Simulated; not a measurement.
# Bilayer T-TaSe2: surface electronic structure

Wanted: the bands by layer, the work function or ionisation potential, and valence spectra of bilayer T-TaSe2. The plain 1×1 cell leaves out the charge-density wave that the real sheet forms. Spin–orbit coupling is left out of the bands unless a step names it.

Calculated with an electronic-structure code; DFT, LDA, plane-wave PAW, default files, scalar-relativistic.

This is a report of a sequence of runs, with most program output left out.

### Step 1. Starting point

Symmetry: P-3m1, No. 164, trigonal system. The conventional cell has a = 3.510 Å, b = 3.510 Å, c = 6.600 Å, α = 90.00°, β = 90.00°, γ = 120.00°. Ta has 6 Se at 2.60 Å nearest. Nearest to Se lie 3 Ta at 2.60 Å. Farther neighbours and most contacts between anions are not listed.

### Step 2. The crystal that the slab is cut from

The crystal itself, as given and without relaxation, is the reference for what the surface changes.

input.yaml reads:

```yaml
crystal:
  lattice:
    - [3.5098476785, 0.0, 0.0]
    - [-1.7549238393, 3.039617253, 0.0]
    - [0.0, 0.0, 6.59959885]
  atoms:
    - { symbol: Ta, position: [0.0, 0.0, 0.0] }
    - { symbol: Se, position: [0.3333333333, 0.6666666667, 0.24660727] }
    - { symbol: Se, position: [0.6666666667, 0.3333333333, 0.75339273] }
kpoints:
  mp_grid: { grid: [12, 12, 6] }
scf:
  occupations: { method: fermi_dirac, width: 0.05 }
  n_extra_bands: 12
hamiltonian:
  xc: lda
  pseudopotentials: { kind: paw }
output:
  forces: true
  stress: true
  efg: { contact_densities: true }
  dos:
    projected: true
    de: 0.05
    e_range: [-30, 12]
    nscf_kmesh: { grid: [18, 18, 8] }
```

The run is started by

```
dft run input.yaml --threads 4 --pin off --max-ram 8192MiB --backend cpu --events-out ev --progress --plain --runs-dir out
```

Elapsed: 9.1 s, on 4 threads of Arm Neoverse V2, shared host; peak memory 0.57 GiB; 34 s of CPU time.

Numbers from this step:

```
free energy                                    : -20451.4799 eV
energy at zero smearing                        : -20451.4732 eV
smearing term TS                               : 0.01343 eV
Fermi energy                                   : 10.40 eV
symmetry operations                            : 12
pressure                                       : -4.995 GPa
zero of energy                                 : Fermi level
share of occupied states in no projected shell : 0.0095 of the occupied states in the window
DOS at the Fermi level                         : 1.904 states/eV/cell
```

Maxima picked by a test of local sharpness, so broad peaks and shoulders can be missing; peaks within 0.45 eV of a curve's cut are left out. Valence peaks, by row:

```csv
photon energy (eV),binding energy (eV),height (% of the maximum within 13 eV),main shell,its share (%)
21.2,4.8,60.43,Se 4p,58.14
21.2,3.8,76.5,Ta 5d,54.41
21.2,3.35,100,Ta 5d,56.97
21.2,0.15,45.53,Ta 5d,85.09
100,13.15,100.2,Se 4s,89.41
100,4.8,62.44,Se 4p,58.2
100,3.8,77.68,Ta 5d,48.01
100,3.35,100,Ta 5d,51.04
100,0.15,42.53,Ta 5d,81.59
1487,13.15,75.22,Se 4s,86.75
1487,4.8,64.34,Se 4p,63.58
1487,3.8,77.89,Se 4p,51.98
1487,3.35,100,Se 4p,49.98
1487,0.15,40.19,Ta 5d,78.78
5950,13.15,110.6,Se 4s,91.91
5950,4.8,50.18,Se 4p,56.26
5950,3.8,61.63,Ta 5d,45.73
5950,3.35,78.61,Ta 5d,49.05
5950,0.15,32.79,Ta 5d,79.96
9252,13.15,110.5,Se 4s,93.7
9252,4.8,37.82,Se 4p,54.23
9252,3.8,46,Se 4p,44.11
9252,3.35,58.15,Ta 5d,47.04
9252,0.15,23.74,Ta 5d,78.33
```

Recipe: projected DOS times atomic cross section and asymmetry factor (linear light, 54.7° from the polarisation), occupied states only, Fermi edge at 300 K, a Lorentzian width of 0.05 eV growing by 0.05 eV per eV of binding energy, and a resolution of 0.15 eV. The files freeze Ta 4f, so the spectra stop above those lines. Curves are cut 10 eV under the photon energy, above any shell that the free atom's threshold puts out of reach, or at the lower edge of the window: 11.2 eV at 21.2 eV, 16.1 eV at 100 eV, 16.1 eV at 1486.7 eV, 16.1 eV at 5950 eV and 16.1 eV at 9251.7 eV. Matrix elements of the solid and inelastic losses aren't modelled, nor non-dipole terms, which matter above 3 keV.

How the area divides among the shells (%):

| shell | 21.2 eV | 100 eV | 1486.7 eV | 5950 eV | 9251.7 eV |
| --- | --- | --- | --- | --- | --- |
| Ta 6s | 0.0 | 0.8 | 1.0 | 2.2 | 3.1 |
| Ta 5d | 51.5 | 32.7 | 32.4 | 27.3 | 22.7 |
| Se 4s | 0.0 | 33.4 | 26.4 | 41.9 | 49.9 |
| Se 4p | 48.4 | 32.9 | 40.2 | 28.3 | 24.0 |

Cross sections used, in Mb an electron:

```csv
shell,21.2 eV,100 eV,1486.7 eV,5950 eV,9251.7 eV
Ta 6s,0.025,0.0085,2.3e-4,2.0e-5,8.5e-6
Ta 5d,5.2,0.059,0.0012,4.0e-5,1.0e-5
Se 4s,-,0.065,0.0011,6.6e-5,2.4e-5
Se 4p,2.0,0.027,6.9e-4,1.9e-5,4.9e-6
```

At this lattice the functional leaves a pressure of -5.0 GPa, which narrows the bands against the functional's own equilibrium. At the Fermi level the DOS is 1.90 states/eV a cell, and on the broadened curves Ta 5d holds 72 % of the total there.

### Step 3. Relaxing the atoms

System of this step: TaSe2. The cell holds 6 atoms: 4 Se and 2 Ta. Its edges and angles: a = 3.510 Å, b = 3.510 Å, c = 24.855 Å, α = 90.0°, β = 90.0°, γ = 120.0°. It derives from TaSe2. How the cell was made: sheets cut from a layered crystal; 2 sheets. Regions: L1, 1 atom (1 Se); L2, 1 atom (1 Ta); L3, 1 atom (1 Se); rest, 3 atoms (2 Se and 1 Ta). Vacuum lies along c.

Levels and vacuum steps follow bond lengths, so the atoms are relaxed first. A dispersion term is on, which sets the spacing of the sheets. Its parameters are those fitted for PBE, a rough choice beside LDA, which binds strongly by itself.

input.yaml reads:

```yaml
crystal:
  lattice:
    - [3.509847679, 0.0, 0.0]
    - [-1.754923839, 3.039617253, 0.0]
    - [0.0, 0.0, 24.854616961]
  atoms:
    - { symbol: Se, position: [0.333333333, 0.666666667, 0.698245199] }
    - { symbol: Ta, position: [0.0, 0.0, 0.632764043] }
    - { symbol: Se, position: [0.666666667, 0.333333333, 0.567282886] }
    - { symbol: Se, position: [0.333333333, 0.666666667, 0.432717114] }
    - { symbol: Ta, position: [0.0, 0.0, 0.367235957] }
    - { symbol: Se, position: [0.666666667, 0.333333333, 0.301754801] }
kpoints:
  mp_grid: { grid: [12, 12, 1] }
scf:
  occupations: { method: fermi_dirac, width: 0.05 }
  n_extra_bands: 8
hamiltonian:
  xc: lda
  pseudopotentials: { kind: paw }
  dispersion: d3bj
output:
  forces: true
  write_potential: true
  volumetric_format: []
relax:
  f_tol: 0.03
  max_steps: 45
```

It took 16 s on 4 threads; peak memory 0.72 GiB.

Step by step:

| step | energy less that of the first step (eV) | largest force component (eV/Å) |
| --- | --- | --- |
| 1 | 0.0000 | 0.4605 |
| 2 | -0.0699 | 0.6121 |
| 3 | -0.2032 | 0.1238 |
| 4 | -0.2386 | 0.1847 |
| 5 | -0.2457 | 0.0256 |
| 6 | -0.2457 | 0.0254 |

Forces are held to the 12 operations that the run works with; a distortion that breaks them can't arise in this run.

The atoms that moved most (Å):

| atom | dx | dy | dz | length |
| --- | --- | --- | --- | --- |
| Se6 | 0.000 | 0.000 | 0.484 | 0.484 |
| Se1 | 0.000 | 0.000 | -0.484 | 0.484 |
| Ta2 | 0.000 | 0.000 | -0.452 | 0.452 |
| Ta5 | 0.000 | 0.000 | 0.452 | 0.452 |
| Se4 | 0.000 | 0.000 | 0.412 | 0.412 |
| Se3 | 0.000 | 0.000 | -0.412 | 0.412 |

The relaxed structure:

```cif
data_structure
_symmetry_space_group_name_H-M 'P 1'
_symmetry_Int_Tables_number 1
_cell_length_a 3.5098
_cell_length_b 3.5098
_cell_length_c 24.8546
_cell_angle_alpha 90.000
_cell_angle_beta 90.000
_cell_angle_gamma 120.000
_cell_volume 265.16
loop_
_atom_site_label
_atom_site_type_symbol
_atom_site_fract_x
_atom_site_fract_y
_atom_site_fract_z
_atom_site_occupancy
Se1 Se 0.33333 0.66667 0.67878 1
Ta2 Ta 0.00000 0.00000 0.61457 1
Se3 Se 0.66667 0.33333 0.55069 1
Se4 Se 0.33333 0.66667 0.44931 1
Ta5 Ta 0.00000 0.00000 0.38543 1
Se6 Se 0.66667 0.33333 0.32122 1
```

This step gave:

- free energy: -40905.2188 eV
- energy at zero smearing: -40905.2038 eV
- smearing term TS: 0.02990 eV
- Fermi energy: 3.200 eV
- work function, upper face: 5.000 eV
- work function, lower face: 5.000 eV

The relaxation ends 41 meV an atom lower, with a largest force component of 0.025 eV/Å.

### Step 4. Layer-resolved bands, DOS and potential

The main run: bands along the zone's path, each state's share in the top and middle regions, the DOS and the planar potential.

input.yaml reads:

```yaml
crystal:
  lattice:
    - [3.5098476788, -3.0e-10, 0.0]
    - [-1.7549238391, 3.0396172534, 0.0]
    - [0.0, 0.0, 24.854616961]
  atoms:
    - { symbol: Se, position: [0.3333333333, 0.6666666667, 0.6787794625] }
    - { symbol: Ta, position: [0.0, 0.0, 0.6145729851] }
    - { symbol: Se, position: [0.6666666667, 0.3333333333, 0.550688804] }
    - { symbol: Se, position: [0.3333333333, 0.6666666667, 0.449311196] }
    - { symbol: Ta, position: [0.0, 0.0, 0.3854270149] }
    - { symbol: Se, position: [0.6666666667, 0.3333333333, 0.3212205375] }
kpoints:
  mp_grid: { grid: [12, 12, 1] }
scf:
  occupations: { method: fermi_dirac, width: 0.05 }
  n_extra_bands: 8
hamiltonian:
  xc: lda
  pseudopotentials: { kind: paw }
output:
  forces: true
  write_potential: true
  volumetric_format: []
  efg: { contact_densities: true }
  dos:
    projected: true
    de: 0.05
    e_range: [-30, 12]
    method: { smearing: { sigma: 0.15, scheme: gaussian } }
  eigenstates:
    kpoints:
      - [0.33333333, 0.33333333, 0.0]
      - [0.31666667, 0.31666667, 0.0]
      - [0.3, 0.3, 0.0]
      - [0.28333333, 0.28333333, 0.0]
      - [0.26666667, 0.26666667, 0.0]
      - [0.25, 0.25, 0.0]
      # [... 40 more points ...]
      - [0.36666667, 0.26666667, 0.0]
      - [0.35, 0.3, 0.0]
    e_range: [-8.0, 4.0]
    unfold:
      supercell_matrix: [[1, 0, 0], [0, 1, 0], [0, 0, 1]]
      layers:
        axis: 3
        edges: [0.140819, 0.399977, 0.450889, 0.549111, 0.600023, 0.859181]
```

Run time: 12 s. Hardware: 4 threads; peak memory 0.84 GiB; 44 s of CPU time.

This step gave:

| Item | Value |
| --- | --- |
| free energy | -40902.8630 eV |
| energy at zero smearing | -40902.8481 eV |
| share of occupied states in no projected shell | 0.0096 of the occupied states in the window |
| DOS at the Fermi level | 3.693 states/eV/cell |
| work function, upper face | 5 eV |
| work function, lower face | 5 eV |

A(k,E), total over k along the path and E. Zero: Fermi level.

Ten even steps from '_' (0.1 eV⁻¹) to '@' (8.0 eV⁻¹), each cell a mean:
```
____..::::----::::::..______..::::::..______________________
______........__________________________....::----::..______
::::----::::::::..________________..::--==========++++==::::
====::::......::::::..______..::--======--..........::--++==
++==----::::::------::::..::::====::..________________..--++
__..::------::::::--++==--==++::____________________..::::__
________..::::--------**@@##==--::..______________..::..____
____________________..++**++::..::----::....____::::________
________________..::====..--++--......::::------::__________
____________..::::====::..::----====--::::::::::..__________
________..--::::====..______..--::----------------..________
____..--::..::----::::..__....::::..............::--::::..__
++++==::::====--::....::::::....--::::::::::::::::--==--==++
**++++++**==::------==******==----========++========++++****
..::--==--::----::::::......::::::::::..::--============::..
..::--::::----::::..__________..::::----::::::::::....::--..
++==--::--------::..__________....::--::........::::::--==++
++==--====--....__..............____..::::..............--++
....::..______....______________........::::________::--::..
__________________..............__________..--------::______
____________________________________________________________
____________________________________________________________
```
Columns: k along the path (Å⁻¹) from 0 to 2.82; rows upwards: E (eV) from -7.7 to 3.28.

A(k,E), top over k along the path and E. Zero: Fermi level.

Values in eV⁻¹, 12 rows by 16 columns, each cell a mean:
```
0.15 0.39 0.59 0.58 0.41 0.29 0.08 0.18 0.43 0.36 0.18 0.27 0.48 0.34 0.20 0.13
0.86 0.87 0.70 0.64 0.45 0.20 0.06 0.10 0.33 0.69 1.11 1.17 1.04 1.19 1.26 0.88
1.16 1.00 0.78 0.69 0.85 0.82 0.40 0.66 0.94 0.68 0.27 0.12 0.10 0.12 0.37 1.12
0.11 0.21 0.52 0.67 0.68 0.92 1.76 1.22 0.63 0.31 0.11 0.08 0.07 0.32 0.44 0.13
0.04 0.05 0.07 0.12 0.30 0.79 0.89 1.01 0.61 0.52 0.59 0.57 0.56 0.33 0.07 0.04
0.06 0.08 0.29 0.55 0.78 0.69 0.27 0.41 0.76 0.91 0.84 0.80 0.79 0.37 0.09 0.06
0.58 0.66 0.58 0.85 0.74 0.43 0.42 0.42 0.58 0.42 0.48 0.43 0.43 0.82 0.69 0.57
1.17 1.22 1.17 0.68 0.72 0.91 1.10 1.03 0.78 0.85 0.71 0.92 0.97 1.03 1.29 1.18
0.82 0.73 0.80 0.96 0.60 0.28 0.11 0.17 0.45 0.76 0.83 0.59 0.54 0.50 0.60 0.82
0.76 0.69 0.60 0.41 0.36 0.36 0.36 0.36 0.36 0.40 0.53 0.37 0.31 0.33 0.46 0.74
0.08 0.10 0.07 0.07 0.18 0.24 0.24 0.24 0.22 0.13 0.14 0.38 0.41 0.41 0.33 0.09
0.02 0.02 0.02 0.02 0.02 0.03 0.05 0.04 0.03 0.02 0.02 0.04 0.07 0.06 0.03 0.02
```
Columns: k along the path (Å⁻¹) from 0 to 2.82; rows upwards: E (eV) from -7.7 to 3.28.

A(k,E), middle over k along the path and E. Zero: Fermi level.

Ten even steps from '0' (0.01 eV⁻¹) to '9' (1.15 eV⁻¹), each cell a mean:
```
001223332220001321100000000000
000000000000000000000000000000
100001111000000000111100001111
211110011110001222221000000122
222112223222222332000000000012
001221111233223100000000001110
000001111123532210000000011000
000000000015851012221100210000
000000001244245321112233100000
000000232452224344432232100000
000024435520002434344444420000
112441233321012321321111243211
776434432101221132123222244567
865465333223333234456654445678
224532332221001212212355567422
123221211100000111111122221321
443224421100000012421122333454
975676420111111101254221111259
123211233100000133334310012531
000000001233333210000244443100
000000000000000000000001000000
000000000000000000000000000000
```
Columns: k along the path (Å⁻¹) from 0 to 2.82; rows upwards: E (eV) from -7.7 to 3.28.

Peaks of A(k,E) at the labelled points: for each region the eleven nearest the zero at most, each over 6 % of that point's highest, and the highest may be left out; weight and spread sum the levels within three half widths or 0.3 eV, so near peaks share levels. Peaks of the spectral function, the first 40 of 70 rows:

| point | weight on | E (eV) | A (1/eV) | weight near the peak | rms spread of levels (eV) |
| --- | --- | --- | --- | --- | --- |
| K | total | -5.34 | 5.956 | 6 | 0.255 |
| K | total | -5.12 | 4.975 | 5 | 0.204 |
| K | total | -4.92 | 5.583 | 5 | 0.204 |
| K | total | -3.4 | 6.277 | 6 | 0.223 |
| K | total | -3.16 | 6.384 | 5 | 0.174 |
| K | total | 1.22 | 6.553 | 4 | 0.092 |
| K | total | 1.78 | 4.771 | 2 | 0 |
| K | top | -4.9 | 2.27 | 1.376 | 0.152 |
| K | top | -3.4 | 1.926 | 1.756 | 0.219 |
| K | top | -3.16 | 1.82 | 1.422 | 0.169 |
| K | top | 1.22 | 2.304 | 1.411 | 0.092 |
| K | top | 1.78 | 1.65 | 0.691 | 0 |
| K | middle | -5.36 | 1.713 | 1.074 | 0.137 |
| K | middle | -3.4 | 1.203 | 1.18 | 0.225 |
| K | middle | -3.16 | 1.249 | 0.984 | 0.175 |
| K | middle | 1.26 | 0.497 | 0.241 | 0.066 |
| K | middle | 1.78 | 0.386 | 0.163 | 0 |
| Γ | total | -6.6 | 2.192 | 1 | 0 |
| Γ | total | -5.48 | 2.227 | 1 | 0 |
| Γ | total | -3.44 | 8.366 | 4 | 0.032 |
| Γ | total | -2.98 | 3.029 | 3 | 0.206 |
| Γ | total | -1.32 | 2.503 | 1 | 0 |
| Γ | total | 0.04 | 11.27 | 7 | 0.128 |
| Γ | total | 0.84 | 2.711 | 1 | 0 |
| Γ | top | -6.6 | 0.545 | 0.246 | 0 |
| Γ | top | -5.48 | 0.819 | 0.372 | 0 |
| Γ | top | -3.44 | 2.553 | 1.221 | 0.032 |
| Γ | top | -2.98 | 0.926 | 0.933 | 0.205 |
| Γ | top | -1.32 | 0.748 | 0.301 | 0 |
| Γ | top | 0.04 | 3.574 | 2.148 | 0.121 |
| Γ | top | 0.84 | 0.667 | 0.229 | 0 |
| Γ | middle | -6.6 | 0.612 | 0.285 | 0 |
| Γ | middle | -5.48 | 0.313 | 0.139 | 0 |
| Γ | middle | -3.44 | 0.691 | 0.317 | 0.032 |
| Γ | middle | -2.98 | 0.487 | 0.332 | 0.216 |
| Γ | middle | -1.32 | 0.464 | 0.193 | 0 |
| Γ | middle | -0.4 | 1.279 | 0.896 | 0.135 |
| Γ | middle | -0.2 | 1.221 | 1.012 | 0.194 |
| Γ | middle | 0.84 | 0.596 | 0.257 | 0 |
| M | total | -5.2 | 2.427 | 1 | 0 |

The DOS has structure finer than the step of the table below, so its rows give means over 1 eV, whole bins alone (the curve runs from -16.9 to 3.23 eV). Peaks (eV: height): total -13.2: 9.21, -3.6: 10.8, -2.2: 6.08, 2.2: 6.73; Se 4p -5.8: 2.56, -5.2: 3.99, -3.6: 6.81, -2.2: 4.59; Ta 5d -3.6: 3.49, 0.0: 2.81, 1.8: 4.92, 2.2: 5.37; Se 4s -13.2: 7.82; Ta 6s -14.4: 0.336, -5.9: 0.375, -5.2: 0.400, 2.2: 0.459.

* holds the states left over by the projection beside any projected weight of its own. Table of DOS by E, zero at the Fermi level; means over each step; values in states/eV/cell:

```
E (eV)   total   Se 4p    Ta 5d    Se 4s   Ta 6s   Ta 6p*
   -16       0       0        0        0  4.7e-7        0
   -15   0.407  0.0101  0.00256    0.277   0.116  0.00119
   -14    2.42  0.0773    0.144     1.88   0.300   0.0139
   -13    5.18  0.0891    0.507     4.42   0.114   0.0348
   -12  8.0e-4  1.2e-5   2.5e-5   7.5e-4  3.1e-6   8.0e-6
   -11       0       0        0        0       0        0
   -10       0       0        0        0       0        0
    -9       0       0        0        0       0        0
    -8       0       0        0        0       0        0
    -7   0.225   0.139   0.0496  0.00551  0.0284  0.00167
    -6    2.84    1.86    0.585   0.0803   0.291   0.0271
    -5    4.21    2.91    0.868    0.154   0.206   0.0715
    -4    5.91    3.79     1.78    0.146  0.0924    0.103
    -3    5.63    3.74     1.61    0.142  0.0417   0.0987
    -2    4.03    3.14    0.704   0.0742  0.0237   0.0854
    -1    1.77   0.998    0.696   0.0269  0.0153   0.0330
     0    2.86   0.748     1.98   0.0358  0.0299   0.0639
     1    3.36    1.06     2.17   0.0207  0.0359   0.0789
     2    5.05   0.811     3.94   0.0205   0.194   0.0847
```

Sums over each group's atoms; a table of it gives point samples, which can step over narrow peaks. The DOS of the group by E, zero at the Fermi level; 7 of 10 lines; values in states/eV:

```csv
E (eV),other layers: Se 4p,layer 2: Ta 5d,other layers: Ta 5d,layer 1: Se 4p,layer 3: Se 4p,other layers: Se 4s,layer 1: Se 4s
-16,0,0,0,0,0,0,0
-15,0.00288,5.1e-4,5.1e-4,0.00135,0.00153,0.126,0.0239
-14,0.0359,0.0332,0.0332,0.0106,0.0252,0.692,0.228
-13,0.0579,0.335,0.335,0.0275,0.0303,3.29,2.01
-12,0,0,0,0,0,0,0
-11,0,0,0,0,0,0,0
-10,0,0,0,0,0,0,0
-9,0,0,0,0,0,0,0
-8,0,0,0,0,0,0,0
-7,0.00216,7.9e-4,7.9e-4,7.4e-4,0.00143,8.7e-5,7.1e-5
-6,1.00,0.314,0.314,0.262,0.742,0.0464,0.0288
-5,1.33,0.426,0.426,0.748,0.583,0.107,0.0511
-4,1.38,0.667,0.667,0.683,0.699,0.0620,0.0308
-3,1.66,0.599,0.599,0.925,0.737,0.0755,0.0345
-2,1.86,0.395,0.395,0.968,0.891,0.0403,0.0191
-1,0.391,0.334,0.334,0.223,0.168,0.0123,0.00618
0,0.404,1.28,1.28,0.211,0.193,0.0221,0.00845
1,0.590,1.11,1.11,0.310,0.279,0.0116,0.00215
2,0.408,2.29,2.29,0.233,0.175,0.0125,0.00663
3,0.227,0.402,0.402,0.116,0.112,0.0411,0.0197
```

This run's widths, added to any smearing of the DOS itself: Gaussian 0.2 eV, Lorentzian 0.2 eV plus 0.08 an eV of depth. Intensity against binding energy, zero at the Fermi level; values in % of the maximum within 13 eV:

```csv
binding energy (eV),21.2 eV,40.8 eV,150 eV,1486.7 eV,5414.7 eV
-1.0,2.13,2.31,2.17,2.22,2.35
-0.5,4.23,4.92,3.60,4.18,4.37
0.0,30.6,40.1,18.2,27.9,29.2
0.5,36.6,45.9,24.5,33.9,35.2
1.0,28.6,30.5,25.9,27.9,28.0
1.5,35.4,29.9,41.5,36.4,35.1
2.0,52.0,42.0,64.1,54.3,52.4
2.5,55.5,46.5,67.3,58.0,56.7
3.0,71.2,66.9,77.2,72.6,72.1
3.5,99.5,99.5,99.3,99.5,99.5
4.0,70.0,67.9,73.5,71.0,71.2
4.5,52.8,48.5,60.2,54.5,54.6
5.0,47.4,41.8,57.7,50.7,51.8
5.5,39.0,33.6,48.1,42.4,43.8
6.0,30.1,26.3,36.6,32.9,34.3
6.5,17.6,15.7,21.7,19.5,20.6
7.0,7.33,6.70,9.72,8.51,9.29
7.5,3.73,3.56,5.71,4.77,5.51
8.0,2.38,2.41,4.40,3.48,4.30
8.5,1.69,1.86,3.96,2.96,3.93
9.0,1.28,1.58,3.97,2.81,4.00
9.5,1.01,1.45,4.35,2.93,4.43
10.0,0.824,1.46,5.15,3.33,5.29
10.5,0.685,1.60,6.58,4.11,6.80
11.0,0.580,1.96,9.15,5.57,9.49
11.5,-,2.74,14.1,8.41,14.6
12.0,-,4.52,24.8,14.6,25.8
12.5,-,8.78,50.1,29.3,52.0
13.0,-,15.4,87.1,51.1,90.9
13.5,-,15.6,88.0,52.0,92.7
14.0,-,9.85,59.7,35.3,63.4
14.5,-,5.54,36.4,21.5,38.9
15.0,-,3.21,21.5,12.7,23.1
15.5,-,1.99,12.7,7.54,13.6
16.0,-,1.34,8.05,4.80,8.57
16.5,-,0.977,5.56,3.33,5.90
```

(Part 1 of 2 ends here.)

[Logs are printed without paths, hosts, clocks, repeated set-up lines and the standing remarks that a program may print on its own settings, such as how far it seeks lower states.]

[Hosts, paths, dates, database ids (printed as entryN), source tags and the programs' standing remarks are cut or masked in the printed files.]

[Maps of the electrostatic potential energy from the program leave out the sawtooth potential of an applied field or a dipole correction, so their vacuum need not be flat; work functions include it.]
